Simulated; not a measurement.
# SiC (F-43m): Se_C, q = 0, part 2 of 2

Wanted: the geometry of Se_C at charge 0 in SiC (F-43m), and the states that it brings. We take a cell of 54 host atoms with 1 C taken out and 1 Se put in.

Plane-wave PAW DFT, r2SCAN; relaxation and single points of a defect supercell.

So far: The structure; Relaxing the atoms, r2SCAN.

### Step 3. Single point

Level of this step: plane-wave PAW DFT, r2SCAN; single point of a neutral defect supercell on the structure relaxed with r2SCAN; PAW set soft_1.

This run also reports how far each state near the gap is spread.

q0.point/input.yaml reads:

```yaml
crystal:
  checkpoint: "../q0.relax.run"
  host: checkpoint
basis:
  ecutwfc: 500
  xc_grid: 2
hamiltonian:
  xc: r2scan
  pseudopotentials: { kind: paw, paw: { folder: soft_1 } }
kpoints:
  mp_grid: { grid: [2, 2, 2], shift: [0.5, 0.5, 0.5] }
scf:
  occupations: { method: fixed }
  max_iter: 60
output:
  forces: true
  eigenvalues: true
  charged_corrections:
    epsilon: 7.06
    static_epsilon: 10.43
    defect_position: [0.416667, 0.416667, 0.416667]
  eigenstates: { localisation: true }
  populations: true
  band_densities: [{ bands: [v1, v1] }, { bands: [c1, c1] }]
  write_density: true
  write_potential: true
  volumetric_format: npy
checkpoint:
  read: "../q0.relax.run"
  write: "../q0.point.run"
  compress: false
  write_wavefunctions: false
  write_every: 100000
```

Launch:

```bash
> dft run input.yaml --threads 4 --pin off --max-ram 7536MiB --backend cpu --events-out ev --progress --plain --runs-dir out
```

Numbers of over 12 decimals in the logs are rounded to 6 here.

Log:

```text
[...]
crystal.checkpoint: the structure is that of <dir>, a `relax` run, at its step 7: its result, under r2scan at a charge of 0 e; 54 atoms read, 0 with a starting moment; crystal.structure_sha256 for this input is
[...]
Crystal: 54 atoms, lattice volume = 558.142 Å³
Basis set: ecut = 500 eV, 14163 PW (Γ), exchange–correlation on 144×144×144 points (8 copies of the dense FFT grid, shifted against one another)
Bands: 168, of which v1, the nominal top of the filled ones, is band 114 counted from 1 (113 counted from 0)
Symmetry: 1 space group operations
[...]
k-points: 4 of 8 (time reversal used)
[...]
SCF iter   1: F=—  HF=-29287.667709 eV  |F-HF|=—  |Δ(HF+E_count)|=         —  Δρ=2.97e-6  dr2=4.03e-8  dr2_τ=6.33e-10  ethr=5.60e-11  ⟨swp⟩=3.0  Hψ=1586  notcnv=0
[...]
SCF iter   2: F=-29287.667709 eV  HF=-29287.667709 eV  |F-HF|=8.13e-9  |Δ(HF+E_count)|=   1.39e-8  Δρ=1.88e-6  dr2=1.68e-8  dr2_τ=2.62e-10  ethr=1.77e-11  ⟨swp⟩=8.0  Hψ=3301  notcnv=0
SCF 1 converged in 2 iterations: F = -29287.667709 eV  dr2 = 1.68e-8
[...]
SCF converged after 2 iterations
Free energy (F): -29287.667709 eV
[...]
Internal energy: -29287.667709 eV  (E = F + TS)
E sigma→0 (E₀):  -29287.667709 eV
Fermi energy:    11.937252 eV
[...]
--- Forces (eV/Å), atoms counted from 1 ---
  atom   1  Si     0.00660610     0.00413724     0.00115285
  atom   2  C      0.00681039     0.00274935     0.00400781
  [... 9 atoms left out ...]
  atom  12  C     -0.00317719     0.00250901     0.00404360
  [... 3 atoms left out ...]
  atom  16  C     -0.00126018     0.00338649     0.00102777
  [... 7 atoms left out ...]
  atom  24  C     -0.00705482    -0.00153501     0.00209242
  [... 2 atoms left out ...]
  atom  27  Si    -0.00478659    -0.00295137     0.00367117
  atom  28  Se     0.00899832    -0.01314536     0.00380883
  atom  29  Si     0.01381740     0.00542654     0.00136071
  atom  30  C     -0.00973748    -0.00025432    -0.00419971
  [... 2 atoms left out ...]
  atom  33  Si    -0.00237116     0.01071323    -0.00225466
  [... 6 atoms left out ...]
  atom  40  C      0.00004862     0.00001665    -0.00399528
  [... 4 atoms left out ...]
  atom  45  Si     0.00000179     0.01092636     0.01497002
  [... 9 atoms left out ...]
  max |Σ_I F_I| component: 4.49e-3 eV/Å
--- Band table (eV) ---
[...]
[... further k-points left out ...]
--- Löwdin populations: 54 sites ---
  site symbol       q [e]
     0     Si      2.9579
     1      C      4.9833
  [... 9 atoms left out ...]
    11      C      4.9792
  [... 3 atoms left out ...]
    15      C      4.9791
  [... 7 atoms left out ...]
    23      C      4.9792
  [... 2 atoms left out ...]
    26     Si      3.0627
    27     Se     15.8728
    28     Si      3.0535
    29      C      4.9847
  [... 2 atoms left out ...]
    32     Si      3.0537
  [... 6 atoms left out ...]
    39      C      4.9792
  [... 4 atoms left out ...]
    44     Si      3.0534
  [... 9 atoms left out ...]
  spilling = 0.010875 (of n_electrons = 228.000000)
--- Band densities, each state counted as filled ---
  window                                       electrons  max residual (eV)  cut levels
  bands: [v1, v1]                               2.000000             3.1e-9           0
  bands: [c1, c1]                               2.000000             3.4e-5           0
```

Run time: 24 s. Hardware: 4 threads of Arm Neoverse V1, shared host; peak memory 2.5 GiB.

From eigenstates.tsv, first k-point; energies on the run's zero. The participation number counts the atoms that a state is spread over, of 54; bands count from 0.

```csv
spin,band,energy (eV),occupation,participation,largest share on,share
both,108,8.896,2.00,40.7,C2,0.05
both,109,9.040,2.00,39.1,C36,0.05
both,110,9.040,2.00,39.1,C32,0.05
both,111,9.549,2.00,40.5,C8,0.03
both,112,9.549,2.00,40.5,C4,0.04
both,113,11.937,2.00,37.4,Si27,0.08
both,114,12.330,0.00,41.4,Si33,0.06
both,115,12.332,0.00,41.4,Si45,0.05
both,116,12.974,0.00,39.7,Si27,0.06
both,117,13.139,0.00,43.1,Si33,0.05
both,118,13.140,0.00,43.1,Si45,0.05
```

Under r2SCAN at the first k-point of a 2×2×2 shifted mesh, the highest filled state is spread over 37 of 54 atoms, and the lowest empty one, 0.39 eV above it, is spread over 41 of 54 atoms.

Valence electrons by atom (Löwdin), nearest atoms first, with the excess over far atoms of the same element, which can also hold differences between inequivalent host sites (the log counts sites from 0):

```
atom  distance from the centre (Å)  electrons  excess
Se28                          0.02     15.873       -
Si29                          2.23      3.053   0.094
Si45                          2.24      3.053   0.094
Si33                          2.24      3.054   0.094
Si27                          2.27      3.063   0.103
 C12                          3.11      4.979   0.001
 C24                          3.11      4.979   0.001
 C30                          3.11      4.985   0.007
```

Smooth density of the highest filled band in the ac plane at fractional y = 0.417, through the centre, with atoms of C and Se within 0.45 Å of it.

Ten even steps from '_' (-0.28 × 1e-2 Å⁻³) to '@' (1.45 × 1e-2 Å⁻³), each cell a mean:
```
**==::::::--======------::::--++**++--::::::::--++**
==--::::::::--------::::..::::--====--::....::::--==
--::::::::--::::::----::....::::::::::::::::::::::--
--==::::::----::::==**==::::::::::::::::::::::::::::
==++++--::----::::++@@%%==::..::::::--====--::::..::
--==++==::::::::::==****==::::..::::--==++==::::..::
::----====::::::::--==----::::::::::--====--::::::::
==::::--==========----::::::--====--::::--::::::--==
++--::::::--==++==--::::::::--++**++::::::::::--==**
**==::::::::------::::::::::--==**++--::..::::::--++
==--::::::::::::::::::::::::::--====--::..::::::::--
----::::::::::::--====--::::::::::::::::::::::..::::
------::::::..::==++==**++--::::::::::--++--::..::::
++**++==--::::::--++____++==::::::::--==%%##--::::--
++%%%%**++----::::====..++==::::::--==++%%%%++--::--
====++==--------::--==++++==::::--------==++--------
--::::::::::--==--::::----::::--====--::::::::::--==
==::::::::------==--::....::::--====--::::::::::--==
==--::::--==--::------::::::::--====--::::--------==
====--::::----::::--==--::::::::--==--::::----::::::
--++++--::::::::::==**==::::::::::::====--::::::::::
--++****--::::..::**##==--::::::::::::==++==::::::::
++******++--::::::++@@**----------::::--++++--::--==
**++==--========--==++++----==++**==--::--==----==**
```
Columns run along a (9.2 Å), rows up along c (9.2 Å). Atoms in or near the plane, at fractional coordinates: C at (0.08, 0.08), C at (0.08, 0.42), C at (0.08, 0.75), C at (0.42, 0.08), Se at (0.42, 0.42), C at (0.42, 0.75), C at (0.75, 0.08), C at (0.75, 0.42), C at (0.75, 0.75).

Smooth density of the lowest empty band in the ac plane at fractional y = 0.417, through the centre, with atoms of C and Se within 0.45 Å of it.

Ten steps, logarithmic in the rise over the least value, from '0' (-0.02 × 1e-2 Å⁻³) to '9' (1.65 × 1e-2 Å⁻³), each cell a mean:
```
88644567877666678766555578
87644456776654456655554457
66555555666544444444455445
66545666788644434555444545
67764555799753444677644455
78776555689754454677754456
78877666678865666567875456
77766678777765677656765467
87654567877655578865554467
87654456777655567775443467
87654455667765555665444457
77644456677776555554444446
78754446777887665665544556
88887666780377766777875566
89999887787577777778997667
77888898878887678767887678
76555689986776678875666678
76556668987555557775555567
76567766788644445665555556
77656775688644444566455545
78865665699754555677644544
78986555699866666677865566
89988666689987777778776677
88877777778877888777766688
```
Columns run along a (9.2 Å), rows up along c (9.2 Å). Atoms in or near the plane, at fractional coordinates: C at (0.08, 0.08), C at (0.08, 0.42), C at (0.08, 0.75), C at (0.42, 0.08), Se at (0.42, 0.42), C at (0.42, 0.75), C at (0.75, 0.08), C at (0.75, 0.42), C at (0.75, 0.75).

Valence density in the ac plane at fractional y = 0.417, through the centre, with atoms of C and Se within 0.45 Å of it. It is the smooth field of the valence electrons, not physical close to the nuclei.

Values in e/Å³, 13 rows by 16 columns, each cell a mean:
```
 0  0  0  0  0  0  0  0  0  0  0  0  0  0  0  0
 1  0  0  0  0  1  1  0  0  0  1  1  0  0  0  0
 1  1  1  0  0  1  2  1  0  0  1  1  1  0  0  0
 1  2  1  1  0  1  1  2  1  0  1  1  2  1  0  0
 0  1  1  0  0  0  0  1  1  0  0  1  1  1  0  0
 1  0  0  0  0  1  0  0  0  0  0  0  0  0  0  0
 1  1  0  0  0  1  4  1  0  0  1  1  1  0  0  0
 1  2  1  0  0  2 25 15  1  0  1  1  2  1  0  0
 1  1  1  1  0  1  2  3  1  0  0  1  1  1  1  0
 0  0  0  0  0  0  0  0  0  0  0  0  0  0  0  0
 1  1  0  0  0  1  1  0  0  0  0  1  1  0  0  0
 1  2  1  0  0  1  2  1  0  0  1  1  1  1  0  0
 1  1  1  1  0  1  1  1  1  0  0  1  1  1  1  0
```
Columns run along a (9.2 Å), rows up along c (9.2 Å). Atoms in or near the plane, at fractional coordinates: C at (0.08, 0.08), C at (0.08, 0.42), C at (0.08, 0.75), C at (0.42, 0.08), Se at (0.42, 0.42), C at (0.42, 0.75), C at (0.75, 0.08), C at (0.75, 0.42), C at (0.75, 0.75).

From the caveats of place-levels on the r2SCAN run of this state at a 2×2×2 shifted mesh, each cut to its opening words:

- charge 0: a band-filling correction moves a carrier to the host's band edge, which changes its energy by -0.002 eV
- charge 0: its alignment with the host at atomic sites is doubtful: the mean over the far sites moves by -0.0767 eV from their farther parts to their nearer, more than [...]

### Step 4. What came out

```json
{
 "charge": "0",
 "total moment": "none, the run has no spin polarisation",
 "energy gained in the first finished relaxation of this state as set up": "9.59 eV, from the randomly displaced start",
 "largest displacement from the ideal sites": "0.38 Å",
 "neighbours of Se28": "Si 2.24, Si 2.24, Si 2.24, Si 2.25, C 3.11, C 3.11, C 3.11, C 3.11, C 3.11, C 3.11, C 3.11, C 3.11, C 3.11, C 3.13 Å",
 "move of Se28 off its site": "0.01 Å",
 "highest filled state at the first k-point": "spread over 37 of 54 atoms",
 "lowest empty state at the first k-point": "0.39 eV above it, spread over 41 of 54 atoms"
}
```

In words: At charge 0 the cell relaxes by 9.59 eV from its start (a figure that depends in part on that start) in its first finished relaxation; after the last one (r2SCAN) atoms stand up to 0.38 Å from the ideal sites; at the first k-point the highest filled state is spread over 37 of 54 atoms and the lowest empty one lies 0.39 eV above it. place-levels (r2SCAN) holds charge 0 at 0 μB (lowest) and 2 μB (0.67 eV over the lowest), and puts (+1/0) at 1.79 eV (with band filling) and (0/−1) at 1.87 eV (with band filling) above the valence top, with a gap of 1.71 eV. The energy fell by 9.585 eV from the randomly displaced start; against the sites as typed, Si27 ends farthest off, by 0.38 Å, once the mean shift is taken out. What this leaves open: r2SCAN makes the gap too small and tends to spread out bound carriers.

[Logs are printed without paths, hosts, clocks, repeated set-up lines and the standing remarks that a program may print on its own settings, such as how far it seeks lower states.]

[Hosts, paths, dates, database ids (printed as entryN), source tags and the programs' standing remarks are cut or masked in the printed files.]

[A defect's name tells the site on which it was built; relaxed atoms can leave that site.]

[For some hosts the program warned that the k-mesh of the response run may be too coarse for force constants and the static dielectric constant; such warnings are not shown here.]
